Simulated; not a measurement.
## Where Cu_i (6-fold void) puts its levels in the gap of CuRhO2 (R-3m)

Aim: at which Fermi levels does Cu_i (6-fold void) in CuRhO2 (R-3m) change its charge? The model is a cell of 24 host atoms with 1 Cu put in.

Method: place-levels on PBEsol runs: charge-transition levels and formation energies with image-charge correction and potential alignment at the atomic sites; PAW set soft_1.

## 1. Starting point

The cell holds 25 atoms: 7 Cu, 6 Rh and 12 O. Cell: a = 6.143 Å, b = 9.215 Å, c = 5.911 Å, α = 74.9°, β = 74.9°, γ = 60.0°. It derives from CuRhO2 (space group R-3m). Nearest the centre at fractional (0.860, 0.573, 0.839): Cu25 at 0.00 Å, Cu5 at 1.99 Å, Cu21 at 1.99 Å, Cu9 at 1.99 Å, O7 at 2.00 Å, O23 at 2.00 Å, O11 at 2.00 Å, Rh18 at 2.61 Å.

The host's dielectric constants go in as inputs: (12.56, 12.56, 11.17) for the electrons alone, (14.32, 14.32, 11.77) with the ions, computed on the host (DFPT, PBEsol).

The cell's shortest repeat is 5.9 Å.

## 2. The runs of each charge state

A transition level is the Fermi level at which two charge states cost the same, so each charge needs its own total energy, at its own relaxed structure.

Each atom starts 0.05 Å or so off its site in a random direction. Forces are taken at one point at (¼, ¼, ¼). The cell holds 1 electron more than the neutral one, with a uniform background that keeps it neutral on the whole.

The sampling was tested on the host first: at the k-points planned (1x1x1 shifted 0.25 0.25 0.25) its energy lies -0.005 eV an atom from the dense-mesh value, under the bound of 0.02 eV set for this test; that bounds the host's error, not the defect's.

One state's input; the others differ in charge, spin, start and seed, and in occupations where the table says so.

qm1.relax/input.yaml reads:

```yaml
crystal:
  lattice:
    - [-3.07171626, 5.32036864, 0.0]
    - [-9.21514879, 0.0, 0.0]
    - [-1.53585813, 0.88672811, 5.63838604]
  atoms:
    - { symbol: Cu, position: [0.0, 0.0, 0.0] }
    - { symbol: Rh, position: [0.25, 0.16666667, 0.5] }
    - { symbol: O, position: [0.0538223, 0.03588153, 0.67706623] }
    - { symbol: O, position: [0.4461777, 0.2974518, 0.32293377] }
    - { symbol: Cu, position: [0.0, 0.33333333, 0.0] }
    - { symbol: Rh, position: [0.25, 0.5, 0.5] }
    - { symbol: O, position: [0.0538223, 0.36921486, 0.67706623] }
    - { symbol: O, position: [0.4461777, 0.63078514, 0.32293377] }
    - { symbol: Cu, position: [0.0, 0.66666667, 0.0] }
    - { symbol: Rh, position: [0.25, 0.83333333, 0.5] }
    - { symbol: O, position: [0.0538223, 0.7025482, 0.67706623] }
    - { symbol: O, position: [0.4461777, 0.96411847, 0.32293377] }
    - { symbol: Cu, position: [0.5, 0.0, 0.0] }
    - { symbol: Rh, position: [0.75, 0.16666667, 0.5] }
    - { symbol: O, position: [0.5538223, 0.03588153, 0.67706623] }
    - { symbol: O, position: [0.9461777, 0.2974518, 0.32293377] }
    - { symbol: Cu, position: [0.5, 0.33333333, 0.0] }
    - { symbol: Rh, position: [0.75, 0.5, 0.5] }
    - { symbol: O, position: [0.5538223, 0.36921486, 0.67706623] }
    - { symbol: O, position: [0.9461777, 0.63078514, 0.32293377] }
    - { symbol: Cu, position: [0.5, 0.66666667, 0.0] }
    - { symbol: Rh, position: [0.75, 0.83333333, 0.5] }
    - { symbol: O, position: [0.5538223, 0.7025482, 0.67706623] }
    - { symbol: O, position: [0.9461777, 0.96411847, 0.32293377] }
    - { symbol: Cu, position: [0.860123, 0.573415, 0.839261] }
  host:
    repeats: [2, 3, 1]
    atoms:
      - { symbol: Cu, position: [0.0, 0.0, 0.0] }
      - { symbol: Rh, position: [0.5, 0.5, 0.5] }
      - { symbol: O, position: [0.10764459, 0.10764459, 0.67706623] }
      - { symbol: O, position: [0.89235541, 0.89235541, 0.32293377] }
total_charge: -1
basis:
  ecutwfc: 420
  xc_grid: 2
hamiltonian:
  xc: pbesol
  pseudopotentials: { kind: paw, paw: { folder: soft_1 }, xc_functional: pbe }
kpoints:
  mp_grid: { grid: [1, 1, 1], shift: [0.25, 0.25, 0.25] }
scf:
  occupations: { method: fixed }
  max_iter: 100
output:
  forces: true
  charged_corrections:
    epsilon: [12.56, 12.56, 11.17]
    static_epsilon: [14.32, 14.32, 11.77]
    defect_position: [0.860123, 0.573415, 0.839261]
relax:
  f_tol: 0.01
  max_steps: 80
  random_displacement: { amplitude: 0.05, seed: 5416 }
checkpoint:
  write: "../qm1.relax.run"
  compress: false
  write_wavefunctions: true
  write_every: 100000
```

On the command line:

```console
> dft run input.yaml --threads 8 --pin off --max-ram 15073MiB --backend cpu --events-out ev --progress --plain --runs-dir out
```

The relaxed structure is kept and the sampling changed to a 2×2×2 shifted mesh.

The run of this state that the levels use, under PBEsol:

qm1.point/input.yaml reads:

```yaml
crystal:
  checkpoint: "../qm1.relax.run"
  host: checkpoint
total_charge: -1
basis:
  ecutwfc: 420
  xc_grid: 2
hamiltonian:
  xc: pbesol
  pseudopotentials: { kind: paw, paw: { folder: soft_1 }, xc_functional: pbe }
kpoints:
  mp_grid: { grid: [2, 2, 2], shift: [0.5, 0.5, 0.5] }
scf:
  occupations: { method: fermi_dirac, width: 0.01 }
  max_iter: 100
output:
  forces: true
  eigenvalues: true
  charged_corrections:
    epsilon: [12.56, 12.56, 11.17]
    static_epsilon: [14.32, 14.32, 11.77]
    defect_position: [0.860123, 0.573415, 0.839261]
  eigenstates: { localisation: true }
  populations: true
  band_densities: [{ bands: [v1, v1] }, { bands: [c1, c1] }]
  write_density: true
  write_potential: true
  volumetric_format: npy
checkpoint:
  read: "../qm1.relax.run"
  write: "../qm1.point.run"
  compress: false
  write_wavefunctions: false
  write_every: 100000
```

Relaxations under PBEsol at one point at (¼, ¼, ¼); times on 8 threads of AMD EPYC 9B45 (Zen 5), shared host:

```
charge  moment (μB)  occupations    outcome  steps  largest displacement against the far atoms (Å)  time
    −1            0        fixed  converged     26                                            1.13  25 s
     0            1        fixed  converged     15                                            1.09  33 s
    +1            0        fixed  converged     10                                            0.46  14 s
    −1            2        fixed  converged     19                                            1.12  27 s
    +1            2        fixed  converged     16                                            1.01  20 s
```

Single points under PBEsol at a 2×2×2 shifted mesh; times on 8 threads of AMD EPYC 9B45 (Zen 5), shared host:

```csv
charge,moment (μB),occupations,outcome,time
−1,0,fermi-dirac,converged,2.9 s
0,1,fermi-dirac,converged,6.5 s
+1,0,fermi-dirac,converged,3 s
−1,2,fermi-dirac,converged,6.6 s
+1,2,fermi-dirac,converged,6.4 s
```

Distances (Å) from Cu25 to the nearest atoms after relaxation with PBEsol:

```
charge  moment (μB)      1.       2.       3.       4.       5.       6.
    −1            0  O 2.06  Cu 2.27  Cu 2.30   O 2.35  Cu 2.52  Rh 2.55
    −1            2  O 2.09   O 2.23  Cu 2.25  Cu 2.27  Cu 2.54  Rh 2.56
     0            1  O 2.07   O 2.23  Cu 2.24  Cu 2.25  Rh 2.58  Cu 2.59
    +1            0  O 2.13   O 2.17   O 2.18  Cu 2.26  Cu 2.27  Cu 2.27
    +1            2  O 1.96   O 2.24  Cu 2.25  Cu 2.30  Rh 2.46  Cu 2.60
```

## 3. Placing the levels, PBEsol, a 2×2×2 shifted mesh

A charged cell interacts with its images and the background, and its potential has another zero than the host's. place-levels removes the first by a point-charge model, screened by the static dielectric constant since the ions have relaxed around the charge, and the second by comparing potentials at atoms far from the defect.

The host is a run of the defect-free crystal in the same cutoffs, grids and k-points, so that basis and sampling errors cancel in part in the differences. Its band edges come from a run of the primitive cell that searches the zone for them. Chemical potentials are energies per atom of Cu (fcc), run with the same functional and cutoff.

levels.point.yaml reads:

```yaml
host:
  run: host.point.run
  levels_from: { run: edges.point.run }
states: [qm1.point.run, q0_M1.point.run, qp1.point.run, qm1_M2.point.run, qp1_M2.point.run]
geometry_from:
  qm1.point.run: qm1.relax.run
  q0_M1.point.run: q0_M1.relax.run
  qp1.point.run: qp1.relax.run
  qm1_M2.point.run: qm1_M2.relax.run
  qp1_M2.point.run: qp1_M2.relax.run
  host.point.run: host.relax.run
chemical_potentials:
  Cu:
    energy: -6588.779744
    dataset: "<sha256 of the dataset>"
epsilon: [12.56, 12.56, 11.17]
static_epsilon: [14.32, 14.32, 11.77]
vertical:
  - { from: qm1.point.run, to: qm1.point_neutral.run }
  - { from: qp1.point.run, to: qp1.point_neutral.run }
  - { from: qm1_M2.point.run, to: qm1_M2.point_neutral.run }
  - { from: qp1_M2.point.run, to: qp1_M2.point_neutral.run }
```

On the command line:

```console
> dft place-levels levels.point.yaml -- --threads 8 --pin off --max-ram 15073MiB
```

Numbers of over 12 decimals in the logs are rounded to 6 here.

Log:

```text
[... repeated set-up lines and file paths are left out, and long positions are rounded to six places ...]
(+1/0) 0.778 eV above the valence edge, in the conduction band; not on the lower envelope
(0/-1) 0.737 eV above the valence edge (+1.061 eV without the band-filling correction), in the conduction band; not on the lower envelope
(+1/-1) 0.757 eV above the valence edge (+0.919 eV without the band-filling correction), in the conduction band: charges between them are lowest nowhere
formation energy of charge +1: +2.120 eV with the Fermi level at the valence edge
formation energy of charge 0: +2.898 eV with the Fermi level at the valence edge
formation energy of charge -1: +3.635 eV with the Fermi level at the valence edge
vertical -1 to 0: no energy, since no alignment is typed
  the change from vertical[0].from (qm1.point.run) to vertical[0].to (qm1.point_neutral.run): by its potential at epsilon [12.56, 12.56, 11.17] it stands at 0.801 0.483 0.737, with an rms radius of about 4.0 Å (2.2 2.4 2.4 Å across the planes of the cell's [...]
vertical +1 to 0: no energy, since no alignment is typed
  the change from vertical[1].from (qp1.point.run) to vertical[1].to (qp1.point_neutral.run): by its potential at epsilon [12.56, 12.56, 11.17] it stands at 0.977 0.639 0.546, with an rms radius of about 3.7 Å (1.8 2.4 2.2 Å across the planes of the cell's [...]
vertical -1 to 0: no energy, since no alignment is typed
  the change from vertical[2].from (qm1_M2.point.run) to vertical[2].to (qm1_M2.point_neutral.run): by its potential at epsilon [12.56, 12.56, 11.17] it stands at 0.677 0.502 0.425, with an rms radius of about 4.3 Å (2.0 2.8 2.5 Å across the planes of the [...]
vertical +1 to 0: no energy, since no alignment is typed
  the change from vertical[3].from (qp1_M2.point.run) to vertical[3].to (qp1_M2.point_neutral.run): by its potential at epsilon [12.56, 12.56, 11.17] it stands at 0.922 0.418 0.515, with an rms radius of about 3.2 Å (2.0 1.9 1.6 Å across the planes of the [...]
  edges by pbesol of host.levels_from (edges.point.run), its mesh sampled to repeats of 30.72 Å (the valence edge +0.022 eV and the conduction edge -0.326 eV from those of the host's own run), gap 0.646 eV; the host is sampled to repeats of 14.67 Å
  the defect's cells are sampled to repeats of 14.67 Å, like sampling
  charge +1: -90879.6966 eV with its correction of +0.937 eV, at epsilon [14.32, 14.32, 11.77], aligned at sites: +0.7075 eV, mean over 14 atomic sites at or beyond 2.96 Å from the defect at [0.8601, 0.5734, 0.8393], with -0.008878 for the charge's moments [...]
  charge 0: +0.000 eV for its dipole among its images, +0.000 omitted
  charge -1: -90852.6486 eV with its correction of -0.686 eV, at epsilon [14.32, 14.32, 11.77], aligned at sites: +0.9154 eV, mean over 14 atomic sites at or beyond 2.96 Å from the defect at [0.8601, 0.5734, 0.8393], with -0.063618 for the charge's moments [...]
  charge +1: states[4] (qp1_M2.point.run) stands 0.689 eV higher, with a moment of 2.00 μB against 0.00
  charge -1: states[3] (qm1_M2.point.run) stands 0.085 eV higher, with a moment of 2.00 μB against 0.00
  of states[2] (qp1.point.run): how wide its charge is, is not read beside other atoms or cores, and a band state would take no correction. [...]
  of states[1] (q0_M1.point.run): its alignment with the host at atomic sites is doubtful: the mean over the far sites moves by +0.0619 eV from their farther parts to their nearer, more than 0.05 eV. [...]
  of states[0] (qm1.point.run): it parts from the run at its places by a charge that spreads by about 2.4 Å along one vector (1 Å or more is wide), by its potential at epsilon [12.56, 12.56, 11.17], taken for that of held ions (one typed too small widens it), [...]
  of states[4] (qp1_M2.point.run): it parts from the run at its places by a charge that spreads by about 2 Å along one vector (0.9 Å or more is wide), by its potential at epsilon [12.56, 12.56, 11.17], taken for that of held ions (one typed too small widens [...]
  of states[3] (qm1_M2.point.run): it parts from the run at its places by a charge that spreads by about 2.5 Å along one vector (1 Å or more is wide), by its potential at epsilon [12.56, 12.56, 11.17], taken for that of held ions (one typed too small widens [...]
  of vertical[0].from (qm1.point.run): it parts from the run at its places by a charge that spreads by about 2.4 Å along one vector (1 Å or more is wide), by its potential at epsilon [12.56, 12.56, 11.17], taken for that of held ions (one typed too small [...]
  of vertical[1].from (qp1.point.run): it parts from the run at its places by a charge that spreads by about 2.2 Å along one vector (1 Å or more is wide), by its potential at epsilon [12.56, 12.56, 11.17], taken for that of held ions (one typed too small [...]
  of vertical[1].to (qp1.point_neutral.run): its moments are held at its close (magnetization.spin_locking), by a field of 0.056 eV a Bohr magneton, and its energy and levels are of the state that this holds: a run that lets them go can end lower
  of vertical[2].from (qm1_M2.point.run): its moments are held at its close (magnetization.spin_locking), by a field of 0.067 eV a Bohr magneton, and its energy and levels are of the state that this holds: a run that lets them go can end lower; [...]
  of vertical[2].to (qm1_M2.point_neutral.run): it set out from the moments of a save, which an earlier run chose (saved_moments_taken)
  of vertical[3].from (qp1_M2.point.run): its moments are held at its close (magnetization.spin_locking), by a field of 0.144 eV a Bohr magneton, and its energy and levels are of the state that this holds: a run that lets them go can end lower; [...]
  of vertical[3].to (qp1_M2.point_neutral.run): it set out from the moments of a save, which an earlier run chose (saved_moments_taken)
```

The job ended after 0.3 s (8 threads of AMD EPYC 9B45 (Zen 5), shared host).

Under PBEsol the gap is 0.65 eV, (+1/0) 0.78 (outside the gap), (0/−1) 0.74 (outside the gap) (with band filling) eV.

Levels between the charges placed, in eV above the valence top:

|  | gap (eV) | (+1/0) | (0/−1) |
| --- | --- | --- | --- |
| PBEsol | 0.65 | 0.78 | 0.74 |

Corrections by state:

| charge | moment (μB) | image terms and alignment (eV) | band filling (eV) | ε used | over the lowest of its charge, as the program ranks them, band filling apart (eV) |
| --- | --- | --- | --- | --- | --- |
| +1 | 0.0 | 0.937 | - | principal values (11.77, 14.32, 14.32) | 0.000 |
| 0 | 1.0 | 0.000 | - | - | 0.000 |
| −1 | 0.0 | -0.686 | -0.324 | principal values (11.77, 14.32, 14.32) | 0.000 |
| +1 | 2.0 | 0.896 | - | principal values (11.77, 14.32, 14.32) | 0.689 |
| −1 | 2.0 | -0.701 | - | principal values (11.77, 14.32, 14.32) | 0.085 |

The charged structures listed were also run neutral, and place-levels reads from each pair, by the potential or the spins, how wide the charge is by which they differ; that can be the carrier of either run.

| charge | rms radius (Å) | spread where it is widest against the cell (Å) | wide from (Å) | reading |
| --- | --- | --- | --- | --- |
| +1 | 3.7 | 2.22 | 0.98 | wide |
| −1 | 4.0 | 2.38 | 0.98 | wide |

The neutral runs of these pairs need not share the spin of the lowest neutral state, and very wide values only mean spread over the cell.

From the program's caveats on the states, each cut to its opening words:

- charge +1: how wide its charge is, is not read beside other atoms or cores, and a band state would take no correction
- charge +1: the far atoms show a dipole or second moment of the defect's charge, for which the correction takes or leaves out 1.872 eV: further moments aren't read, and [...]
- charge 0 (1 μB): its alignment with the host at atomic sites is doubtful: the mean over the far sites moves by +0.0619 eV from their farther parts to their nearer, more than [...]
- charge −1: it parts from the run at its places by a charge that spreads by about 2.4 Å along one vector (1 Å or more is wide), by its potential at epsilon [12.56, 12.56, [...]
- charge −1: a band-filling correction moves a carrier to the host's band edge, which changes its energy by -0.324 eV
- charge −1: its alignment with the host at atomic sites is doubtful: the mean over the far sites moves by +0.0999 eV from their farther parts to their nearer, more than [...]
- charge −1: the far atoms show a dipole or second moment of the defect's charge, for which the correction takes or leaves out 1.926 eV: further moments aren't read, and [...]
- charge +1 (2 μB): it parts from the run at its places by a charge that spreads by about 2 Å along one vector (0.9 Å or more is wide), by its potential at epsilon [12.56, 12.56, [...]
- charge +1 (2 μB): its alignment with the host at atomic sites is doubtful: the mean over the far sites moves by +0.0663 eV from their farther parts to their nearer, more than [...]
- charge +1 (2 μB): its moments are held at its close (magnetization.spin_locking), by a field of 0.144 eV a Bohr magneton, and its energy and levels are of the state that this [...]
- charge −1 (2 μB): it parts from the run at its places by a charge that spreads by about 2.5 Å along one vector (1 Å or more is wide), by its potential at epsilon [12.56, 12.56, [...]
- charge −1 (2 μB): its alignment with the host at atomic sites is doubtful: the mean over the far sites moves by +0.0592 eV from their farther parts to their nearer, more than [...]
- charge −1 (2 μB): the far atoms show a dipole or second moment of the defect's charge, for which the correction takes or leaves out 0.697 eV: further moments aren't read, and [...]
- charge −1 (2 μB): its moments are held at its close (magnetization.spin_locking), by a field of 0.067 eV a Bohr magneton, and its energy and levels are of the state that this [...]

Formation energies (eV), elemental references (Δμ(Cu) = 0.00 eV):

| charge | Fermi level at the valence top | at the conduction bottom |
| --- | --- | --- |
| +1 | 2.12 | 2.77 |
| 0 | 2.90 | 2.90 |
| −1 | 3.63 | 2.99 |

## 4. The same at the relaxations' own k-points

The relaxations' own energies give the levels at their sampling, for comparison.

levels.relax_mesh.yaml reads:

```yaml
host:
  run: host.relax.run
  levels_from: { run: edges.relax.run }
states: [qm1.relax.run, q0_M1.relax.run, qp1.relax.run, qm1_M2.relax.run, qp1_M2.relax.run]
chemical_potentials:
  Cu:
    energy: -6588.779744
    dataset: "<sha256 of the dataset>"
```

On the command line:

```console
> dft place-levels levels.relax_mesh.yaml -- --threads 8 --pin off --max-ram 15073MiB
```

Log:

```text
(+1/0) 0.606 eV above the valence edge, 0.040 eV under the conduction edge
[...]
formation energy of charge +1: +2.082 eV with the Fermi level at the valence edge
formation energy of charge 0: +2.688 eV with the Fermi level at the valence edge
formation energy of charge -1: +3.418 eV with the Fermi level at the valence edge
  edges by pbesol of host.levels_from (edges.relax.run), its mesh sampled to repeats of 30.72 Å (the valence edge +0.135 eV and the conduction edge -0.385 eV from those of the host's own run), gap 0.646 eV; the host is sampled to repeats of 7.34 Å
[... the lines on each state left out ...]
```

It took 0.11 s on 8 threads.

Levels between neighbouring charges, in eV above the valence top:

|  | gap (eV) | (+1/0) | (0/−1) |
| --- | --- | --- | --- |
| one point at (¼, ¼, ¼) | 0.65 | 0.61 | 0.73 |
| a 2×2×2 shifted mesh | 0.65 | 0.78 | 0.74 |

Going from one point at (¼, ¼, ¼) to a 2×2×2 shifted mesh moves the levels that carry no band-filling term by up to 0.17 eV and formation energies against the elements by up to 0.22 eV; band-filling terms, which differ between samplings, are in these energies.

[end of part 1 of 2]

[Logs are printed without paths, hosts, clocks, repeated set-up lines and the standing remarks that a program may print on its own settings, such as how far it seeks lower states.]

[Hosts, paths, dates, database ids (printed as entryN), source tags and the programs' standing remarks are cut or masked in the printed files.]

[Where a table of states has a column of steps, it counts the stored structures, which are thinned; the runs took as many ionic steps or more.]

[A defect's name tells the site on which it was built; relaxed atoms can leave that site.]

[For some hosts the program warned that the k-mesh of the response run may be too coarse for force constants and the static dielectric constant; such warnings are not shown here.]
